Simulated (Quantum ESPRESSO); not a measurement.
# The valence band of KPF6 as photoemission sees it, part 7 of 14

Aim: the valence spectrum of KPF6 from He I to hard X-rays, and which orbitals make each feature.

Quantum ESPRESSO 7.5; DFT, LDA, plane waves, ultrasoft GBRV pseudopotentials, scalar-relativistic.

So far. Step 5 (The base run: bands): At this level the gap is 7.29 eV on the path. Step 6 (A coarser DOS mesh: self-consistent run): The run ends at a pressure of -2.11 GPa, with forces up to 0.058 eV/Å.

### 8. Projected DOS and spectra

projwfc.x splits the states by atom and shell, which the spectra need, since each shell has its own cross section.

The input, projwfc.in:

```
&projwfc
  prefix = 'pes'
  outdir = './tmp'
  filpdos = 'pes'
  ngauss = 0
  degauss = 0.00735
  DeltaE = 0.05
  Emin = -27.26
  Emax = 14.74
/
```

Command:

```bash
OMP_NUM_THREADS=1 mpirun -n 4 projwfc.x -nk 4 -in projwfc.in > projwfc.out
```

The log of the run:

```text
[banner, memory and clock lines left out]
Program PROJWFC v.7.5 starts

          URL

     ./tmp/pes.save/

     IMPORTANT: XC functional enforced from input :
     Exchange-correlation= PZ
                           (   1   1   0   0   0   0   0)
     Any further DFT definition will be discarded
     Please, verify this is what you really want

     G-vector sticks info

     Gaussian broadening (read from input): ngauss,degauss=   0    0.007350

     Calling projwave ....

  Problem Sizes
  natomwfc =           36
  nbnd     =           48
  nkstot   =            4
  npwx     =         3131
  nkb      =           84

     Atomic states used for projection
     (read from pseudopotential files):

     state #   1: atom   1 (K  ), wfc  1 (l=0 m= 1)
     state #   2: atom   1 (K  ), wfc  2 (l=1 m= 1)
     state #   3: atom   1 (K  ), wfc  2 (l=1 m= 2)
     state #   4: atom   1 (K  ), wfc  2 (l=1 m= 3)
     state #   5: atom   1 (K  ), wfc  3 (l=0 m= 1)
     state #   6: atom   1 (K  ), wfc  4 (l=1 m= 1)
     state #   7: atom   1 (K  ), wfc  4 (l=1 m= 2)
     state #   8: atom   1 (K  ), wfc  4 (l=1 m= 3)
     state #   9: atom   2 (P  ), wfc  1 (l=0 m= 1)
     state #  10: atom   2 (P  ), wfc  2 (l=1 m= 1)
     state #  11: atom   2 (P  ), wfc  2 (l=1 m= 2)
     state #  12: atom   2 (P  ), wfc  2 (l=1 m= 3)
     state #  13: atom   3 (F  ), wfc  1 (l=0 m= 1)
     state #  14: atom   3 (F  ), wfc  2 (l=1 m= 1)
     state #  15: atom   3 (F  ), wfc  2 (l=1 m= 2)
     state #  16: atom   3 (F  ), wfc  2 (l=1 m= 3)
     state #  17: atom   4 (F  ), wfc  1 (l=0 m= 1)
     state #  18: atom   4 (F  ), wfc  2 (l=1 m= 1)
     state #  19: atom   4 (F  ), wfc  2 (l=1 m= 2)
     state #  20: atom   4 (F  ), wfc  2 (l=1 m= 3)
     state #  21: atom   5 (F  ), wfc  1 (l=0 m= 1)
     state #  22: atom   5 (F  ), wfc  2 (l=1 m= 1)
     state #  23: atom   5 (F  ), wfc  2 (l=1 m= 2)
     state #  24: atom   5 (F  ), wfc  2 (l=1 m= 3)
     state #  25: atom   6 (F  ), wfc  1 (l=0 m= 1)
     state #  26: atom   6 (F  ), wfc  2 (l=1 m= 1)
     state #  27: atom   6 (F  ), wfc  2 (l=1 m= 2)
     state #  28: atom   6 (F  ), wfc  2 (l=1 m= 3)
     state #  29: atom   7 (F  ), wfc  1 (l=0 m= 1)
     state #  30: atom   7 (F  ), wfc  2 (l=1 m= 1)
     state #  31: atom   7 (F  ), wfc  2 (l=1 m= 2)
     state #  32: atom   7 (F  ), wfc  2 (l=1 m= 3)
     state #  33: atom   8 (F  ), wfc  1 (l=0 m= 1)
     state #  34: atom   8 (F  ), wfc  2 (l=1 m= 1)
     state #  35: atom   8 (F  ), wfc  2 (l=1 m= 2)
     state #  36: atom   8 (F  ), wfc  2 (l=1 m= 3)

 k =   0.0000000000  0.0000000000  0.0000000000
==== e(   1) =   -24.93751 eV ====
     psi = 0.981*[#   1]+0.009*[#   5]+0.003*[#   9]+0.001*[#  13]+0.001*[#  17]
          +0.001*[#  21]+0.001*[#  25]+0.001*[#  29]+0.001*[#  33]
    |psi|^2 = 1.000
==== e(   2) =   -23.25652 eV ====
     psi = 0.187*[#   9]+0.111*[#   5]+0.103*[#  13]+0.103*[#  17]+0.103*[#  21]
          +0.103*[#  25]+0.103*[#  29]+0.103*[#  33]+0.015*[#   1]+0.007*[#  20]
          +0.007*[#  32]+0.005*[#  15]+0.005*[#  23]+0.005*[#  27]+0.005*[#  35]
          +0.004*[#  14]+0.004*[#  18]+0.004*[#  22]+0.004*[#  26]+0.004*[#  30]
          +0.004*[#  34]+0.002*[#  16]+0.002*[#  24]+0.002*[#  28]+0.002*[#  36]

    |psi|^2 = 0.998
==== e(   3) =   -21.02456 eV ====
     psi = 0.169*[#  10]+0.135*[#  13]+0.135*[#  17]+0.135*[#  21]+0.135*[#  25]
          +0.135*[#  29]+0.135*[#  33]+0.004*[#   6]+0.003*[#  20]+0.003*[#  32]
          +0.002*[#  15]+0.002*[#  23]+0.002*[#  27]+0.002*[#  35]
    |psi|^2 = 0.998
==== e(   4) =   -20.93545 eV ====
     psi = 0.135*[#  13]+0.135*[#  17]+0.135*[#  21]+0.135*[#  25]+0.135*[#  29]
          +0.135*[#  33]+0.082*[#  11]+0.082*[#  12]+0.002*[#  14]+0.002*[#  18]
          +0.002*[#  22]+0.002*[#  26]+0.002*[#  30]+0.002*[#  34]+0.001*[#  20]
          +0.001*[#  32]+0.001*[#  15]+0.001*[#  23]+0.001*[#  27]+0.001*[#  35]

    |psi|^2 = 0.998
==== e(   5) =   -20.93545 eV ====
     psi = 0.135*[#  13]+0.135*[#  17]+0.135*[#  21]+0.135*[#  25]+0.135*[#  29]
          +0.135*[#  33]+0.082*[#  11]+0.082*[#  12]+0.002*[#  14]+0.002*[#  18]
          +0.002*[#  22]+0.002*[#  26]+0.002*[#  30]+0.002*[#  34]+0.001*[#  20]
          +0.001*[#  32]+0.001*[#  15]+0.001*[#  23]+0.001*[#  27]+0.001*[#  35]

    |psi|^2 = 0.998
==== e(   6) =   -20.06091 eV ====
     psi = 0.164*[#  13]+0.164*[#  17]+0.164*[#  21]+0.164*[#  25]+0.164*[#  29]
          +0.164*[#  33]+0.001*[#  20]+0.001*[#  32]
    |psi|^2 = 0.994
==== e(   7) =   -20.06091 eV ====
     psi = 0.164*[#  13]+0.164*[#  17]+0.164*[#  21]+0.164*[#  25]+0.164*[#  29]
          +0.164*[#  33]+0.001*[#  20]+0.001*[#  32]
    |psi|^2 = 0.994
==== e(   8) =    -8.63007 eV ====
     psi = 0.475*[#   3]+0.475*[#   4]+0.014*[#   7]+0.014*[#   8]+0.003*[#  19]
          +0.003*[#  31]+0.002*[#  16]+0.002*[#  24]+0.002*[#  28]+0.002*[#  36]

    |psi|^2 = 1.000
==== e(   9) =    -8.63007 eV ====
     psi = 0.475*[#   3]+0.475*[#   4]+0.014*[#   7]+0.014*[#   8]+0.003*[#  19]
          +0.003*[#  31]+0.002*[#  16]+0.002*[#  24]+0.002*[#  28]+0.002*[#  36]

    |psi|^2 = 1.000
==== e(  10) =    -8.61516 eV ====
     psi = 0.982*[#   2]+0.014*[#   6]
    |psi|^2 = 1.000
==== e(  11) =    -8.16346 eV ====
     psi = 0.206*[#   9]+0.062*[#  20]+0.062*[#  32]+0.047*[#  15]+0.047*[#  23]
          +0.047*[#  27]+0.047*[#  35]+0.041*[#   5]+0.034*[#  14]+0.034*[#  18]
          +0.034*[#  22]+0.034*[#  26]+0.034*[#  30]+0.034*[#  34]+0.028*[#  13]
          +0.028*[#  17]+0.028*[#  21]+0.028*[#  25]+0.028*[#  29]+0.028*[#  33]
          +0.016*[#  16]+0.016*[#  24]+0.016*[#  28]+0.016*[#  36]
    |psi|^2 = 0.993
==== e(  12) =    -5.31541 eV ====
     psi = 0.136*[#  10]+0.126*[#  20]+0.126*[#  32]+0.094*[#  15]+0.094*[#  23]
[...]
+0.002*[#  22]+0.002*[#  26]+0.002*[#  30]+0.002*[#  34]
    |psi|^2 = 0.992
==== e(  13) =    -4.86032 eV ====
     psi = 0.072*[#  11]+0.072*[#  12]+0.056*[#  14]+0.056*[#  18]+0.056*[#  22]
[...]
+0.017*[#  33]+0.006*[#   3]+0.006*[#   4]
    |psi|^2 = 0.991
==== e(  14) =    -4.86032 eV ====
     psi = 0.072*[#  11]+0.072*[#  12]+0.056*[#  14]+0.056*[#  18]+0.056*[#  22]
[...]
+0.017*[#  33]+0.006*[#   3]+0.006*[#   4]
    |psi|^2 = 0.991
==== e(  15) =    -3.47852 eV ====
     psi = 0.107*[#  14]+0.107*[#  18]+0.107*[#  22]+0.107*[#  26]+0.107*[#  30]
[...]
+0.014*[#  36]
    |psi|^2 = 0.977
==== e(  16) =    -3.36965 eV ====
     psi = 0.123*[#  19]+0.123*[#  31]+0.095*[#  16]+0.095*[#  24]+0.095*[#  28]
[...]
+0.027*[#  34]+0.013*[#  20]+0.013*[#  32]
[...]
+0.002*[#  21]+0.002*[#  25]+0.002*[#  29]+0.002*[#  33]
[...]
+0.003*[#  12]+0.001*[#   1]
[...]
+0.001*[#  35]
[...]
+0.001*[#  30]+0.001*[#  34]
[...]
psi = 0.121*[#   5]+0.004*[#  11]+0.004*[#  12]+0.001*[#  10]
[...]
+0.007*[#  31]
[...]
+0.006*[#  36]+0.004*[#  19]+0.004*[#  31]+0.002*[#   1]
[...]
psi = 0.400*[#   7]+0.400*[#   8]+0.006*[#   3]+0.006*[#   4]
[...]
psi = 0.006*[#   6]+0.002*[#   7]+0.002*[#   8]
[...]
+0.001*[#  27]+0.001*[#  35]
[...]
+0.001*[#  28]+0.001*[#  36]
[...]
psi = 0.002*[#  11]+0.002*[#  12]+0.002*[#  10]
[...]
psi = 0.003*[#  11]+0.003*[#  12]
[...]
k =   0.5377393488  0.3104639578 -0.3950899078
[...]
psi = 0.995*[#   1]
[...]
+0.001*[#  27]+0.001*[#  35]
[...]
+0.002*[#  35]
[...]
+0.164*[#  33]+0.004*[#   5]
[...]
+0.002*[#  30]+0.002*[#  34]
[...]
+0.015*[#  24]+0.015*[#  28]+0.015*[#  36]+0.006*[#   5]
[...]
+0.023*[#  36]+0.012*[#  19]+0.012*[#  31]+0.011*[#   5]
[...]
+0.001*[#  29]+0.001*[#  33]
[...]
+0.002*[#  29]+0.002*[#  33]+0.001*[#  19]+0.001*[#  31]
[...]
+0.003*[#   7]+0.003*[#   8]+0.001*[#  11]+0.001*[#  12]
[...]
+0.003*[#   4]
[...]
+0.002*[#   3]+0.002*[#   4]
[...]
+0.003*[#   6]+0.002*[#   2]
[...]
+0.007*[#  34]
[...]
+0.008*[#  16]+0.008*[#  24]+0.008*[#  28]+0.008*[#  36]
[...]
+0.001*[#   1]
[...]
psi = 0.067*[#   5]
[...]
psi = 0.043*[#   5]
[...]
+0.002*[#  28]+0.002*[#  36]
[...]
psi = 0.004*[#   9]+0.001*[#   5]
[...]
psi = 0.002*[#   9]
[...]
+0.001*[#  12]
[...]
+0.001*[#  35]
[...]
psi = 0.015*[#   7]+0.015*[#   8]+0.008*[#  11]+0.008*[#  12]
[...]
+0.002*[#  36]
[...]
+0.002*[#  30]+0.002*[#  34]
[...]
k =   0.0000000000  0.0000000000 -0.5926348617
[...]
psi = 0.991*[#   1]+0.006*[#  10]
[...]
+0.002*[#  16]+0.002*[#  24]+0.002*[#  28]+0.002*[#  36]
[...]
+0.001*[#  15]+0.001*[#  23]+0.001*[#  27]+0.001*[#  35]
[...]
+0.001*[#  15]+0.001*[#  23]+0.001*[#  27]+0.001*[#  35]
[...]
+0.005*[#  22]+0.005*[#  26]+0.005*[#  30]+0.005*[#  34]
[...]
+0.015*[#  33]
[...]
+0.015*[#  33]
[...]
+0.008*[#   7]+0.008*[#   8]
[...]
+0.008*[#   7]+0.008*[#   8]
[...]
+0.001*[#  25]+0.001*[#  29]+0.001*[#  33]
[...]
+0.002*[#  29]+0.002*[#  33]+0.002*[#  19]+0.002*[#  31]
[...]
+0.002*[#  29]+0.002*[#  33]+0.002*[#  19]+0.002*[#  31]
[...]
+0.029*[#  35]+0.002*[#  20]+0.002*[#  32]
[...]
+0.029*[#  35]+0.002*[#  20]+0.002*[#  32]
[...]
+0.028*[#  34]+0.024*[#  19]+0.024*[#  31]
[...]
+0.028*[#  34]+0.024*[#  19]+0.024*[#  31]
[...]
+0.039*[#  36]+0.036*[#  19]+0.036*[#  31]
[...]
+0.039*[#  36]+0.036*[#  19]+0.036*[#  31]
[...]
psi = 0.030*[#   5]+0.019*[#  10]
[...]
+0.004*[#  16]+0.004*[#  24]+0.004*[#  28]+0.004*[#  36]
[...]
+0.003*[#  36]
[...]
+0.003*[#  36]
[...]
psi = 0.002*[#  11]+0.002*[#  12]
[...]
psi = 0.002*[#  11]+0.002*[#  12]
[...]
psi = 0.442*[#  10]+0.121*[#   5]+0.026*[#  20]+0.026*[#  32]+0.020*[#  15]
[...]
psi = 0.212*[#  11]+0.212*[#  12]+0.013*[#  14]+0.013*[#  18]+0.013*[#  22]
[...]
+0.006*[#  16]+0.006*[#  24]+0.006*[#  28]+0.006*[#  36]+0.005*[#  19]
          +0.005*[#  31]
[...]
psi = 0.212*[#  11]+0.212*[#  12]+0.013*[#  14]+0.013*[#  18]+0.013*[#  22]
          +0.013*[#  26]+0.013*[#  30]+0.013*[#  34]+0.010*[#  13]+0.010*[#  17]
          +0.010*[#  21]+0.010*[#  25]+0.010*[#  29]+0.010*[#  33]+0.008*[#  20]
          +0.008*[#  32]+0.007*[#  15]+0.007*[#  23]+0.007*[#  27]+0.007*[#  35]
          +0.006*[#  16]+0.006*[#  24]+0.006*[#  28]+0.006*[#  36]+0.005*[#  19]
          +0.005*[#  31]
[...]
psi = 0.080*[#   9]+0.018*[#   6]+0.003*[#  20]+0.003*[#  32]+0.002*[#  15]
          +0.002*[#  23]+0.002*[#  27]+0.002*[#  35]
[...]
==== e(  41) =    15.75314 eV ====
     psi = 0.310*[#   7]+0.310*[#   8]+0.006*[#   3]+0.006*[#   4]
    |psi|^2 = 0.636
==== e(  42) =    15.75314 eV ====
     psi = 0.310*[#   7]+0.310*[#   8]+0.006*[#   3]+0.006*[#   4]
    |psi|^2 = 0.636
==== e(  43) =    17.50784 eV ====
     psi = 0.014*[#   7]+0.014*[#   8]
    |psi|^2 = 0.035
==== e(  44) =    17.50784 eV ====
     psi = 0.014*[#   7]+0.014*[#   8]
    |psi|^2 = 0.035
==== e(  45) =    17.64381 eV ====
     psi = 0.052*[#  10]+0.040*[#   5]+0.004*[#  20]+0.004*[#  32]+0.003*[#  15]
          +0.003*[#  23]+0.003*[#  27]+0.003*[#  35]+0.001*[#  16]+0.001*[#  24]
          +0.001*[#  28]+0.001*[#  36]
    |psi|^2 = 0.121
==== e(  46) =    18.07410 eV ====
     psi = 0.005*[#   9]+0.003*[#  14]+0.003*[#  18]+0.003*[#  22]+0.003*[#  26]
          +0.003*[#  30]+0.003*[#  34]
    |psi|^2 = 0.026
==== e(  47) =    18.22115 eV ====
     psi = 0.060*[#   7]+0.060*[#   8]+0.003*[#  19]+0.003*[#  31]+0.002*[#  16]
          +0.002*[#  24]+0.002*[#  28]+0.002*[#  36]+0.002*[#   3]+0.002*[#   4]

    |psi|^2 = 0.145
==== e(  48) =    18.22115 eV ====
     psi = 0.060*[#   7]+0.060*[#   8]+0.003*[#  19]+0.003*[#  31]+0.002*[#  16]
          +0.002*[#  24]+0.002*[#  28]+0.002*[#  36]+0.002*[#   3]+0.002*[#   4]

    |psi|^2 = 0.145

Lowdin Charges:

     Atom #   1: total charge =   8.6235, s =  2.1859,
     Atom #   1: total charge =   8.6235, p =  6.4376, pz=  2.1401, px=  2.1488, py=  2.1488,
     Atom #   2: total charge =   2.6660, s =  0.7956,
     Atom #   2: total charge =   2.6660, p =  1.8704, pz=  0.6246, px=  0.6229, py=  0.6229,
     Atom #   3: total charge =   7.3823, s =  1.8338,
     Atom #   3: total charge =   7.3823, p =  5.5485, pz=  1.8484, px=  1.8098, py=  1.8903,
     Atom #   4: total charge =   7.3823, s =  1.8338,
     Atom #   4: total charge =   7.3823, p =  5.5485, pz=  1.8484, px=  1.9306, py=  1.7695,
     Atom #   5: total charge =   7.3823, s =  1.8338,
     Atom #   5: total charge =   7.3823, p =  5.5485, pz=  1.8484, px=  1.8098, py=  1.8903,
     Atom #   6: total charge =   7.3823, s =  1.8338,
     Atom #   6: total charge =   7.3823, p =  5.5485, pz=  1.8484, px=  1.8098, py=  1.8903,
     Atom #   7: total charge =   7.3823, s =  1.8338,
     Atom #   7: total charge =   7.3823, p =  5.5485, pz=  1.8484, px=  1.9306, py=  1.7695,
     Atom #   8: total charge =   7.3823, s =  1.8338,
     Atom #   8: total charge =   7.3823, p =  5.5485, pz=  1.8484, px=  1.8098, py=  1.8903,
     Spilling Parameter:   0.0074
```

The job ended after 1.6 s (4 MPI ranks of Intel Xeon Platinum 8375C at 2.90GHz (Ice Lake), shared host).

The DOS has structure finer than the step of the table below, so its rows give means over 2 eV, whole bins alone (the curve runs from -25.5 to 14.4 eV). Peaks (eV: height): total -21.3: 25.8, -20.3: 15.8, -8.9: 27.6, -1.6: 17.1; F 2p -3.3: 11.1, -1.6: 16.6, -1.0: 15.2, -0.4: 11.8; K 3p -8.9: 26.6; F 2s -23.5: 6.54, -21.3: 20.5, -20.3: 15.5; P 3p -21.3: 4.33, -5.1: 1.79, 13.4: 1.66, 13.9: 1.78.

Table of DOS by E, zero at the valence-band maximum; means over each step; 7 of 9 lines; values in states/eV/cell:

```tsv
E (eV)	total	F 2p	K 3p	F 2s	P 3p	P 3s	K 4p
-24	1.04	0.0696	3.4e-5	0.641	1.2e-4	0.195	0.0699
-22	2.97	0.0611	3.2e-4	2.36	0.497	0	0.0344
-20	2.03	0.0196	4.8e-4	1.98	0.00472	4.5e-4	0.0104
-18	0	0	0	0	0	0	0
-16	0	0	0	0	0	0	0
-14	0	0	0	0	0	0	0
-12	0	0	0	0	0	0	0
-10	0.435	0.0173	0.405	0.00234	1.9e-4	0.00469	0.00559
-8	3.56	0.587	2.52	0.208	0.00147	0.197	0.0315
-6	2.56	1.92	0	0.229	0.356	0	0.0223
-4	3.49	3.24	0	0.0495	0.0636	2.3e-4	0.0412
-2	6.89	6.68	0	0.0284	0.00869	3.2e-5	0.0714
0	4.06	4.04	0	0.00105	4.5e-4	1.3e-4	0.00386
2	0	0	0	0	0	0	0
4	0	0	0	0	0	0	0
6	8.3e-5	0	0	0	0	1.2e-5	0
8	0.237	0.0394	0	0.0419	0	0.0538	0.0246
10	1.94	0.316	0	0.125	0.0595	0.382	0.127
12	6.19	0.190	0	0.122	0.289	0.133	0.760
```

(Continued in part 8 of 14.)

[Logs are printed without paths, hosts, clocks, repeated set-up lines and the standing remarks that a program may print on its own settings, such as how far it seeks lower states.]

[Hosts, paths, dates, database ids (printed as entryN), source tags and the programs' standing remarks are cut or masked in the printed files.]

[Maps of the electrostatic potential energy from the unnamed code leave out the sawtooth potential of an applied field or a dipole correction, so their vacuum need not be flat; work functions include it.]

[Peak lists hold at most the 14 tallest peaks of each spectrum; further lines can be left out.]
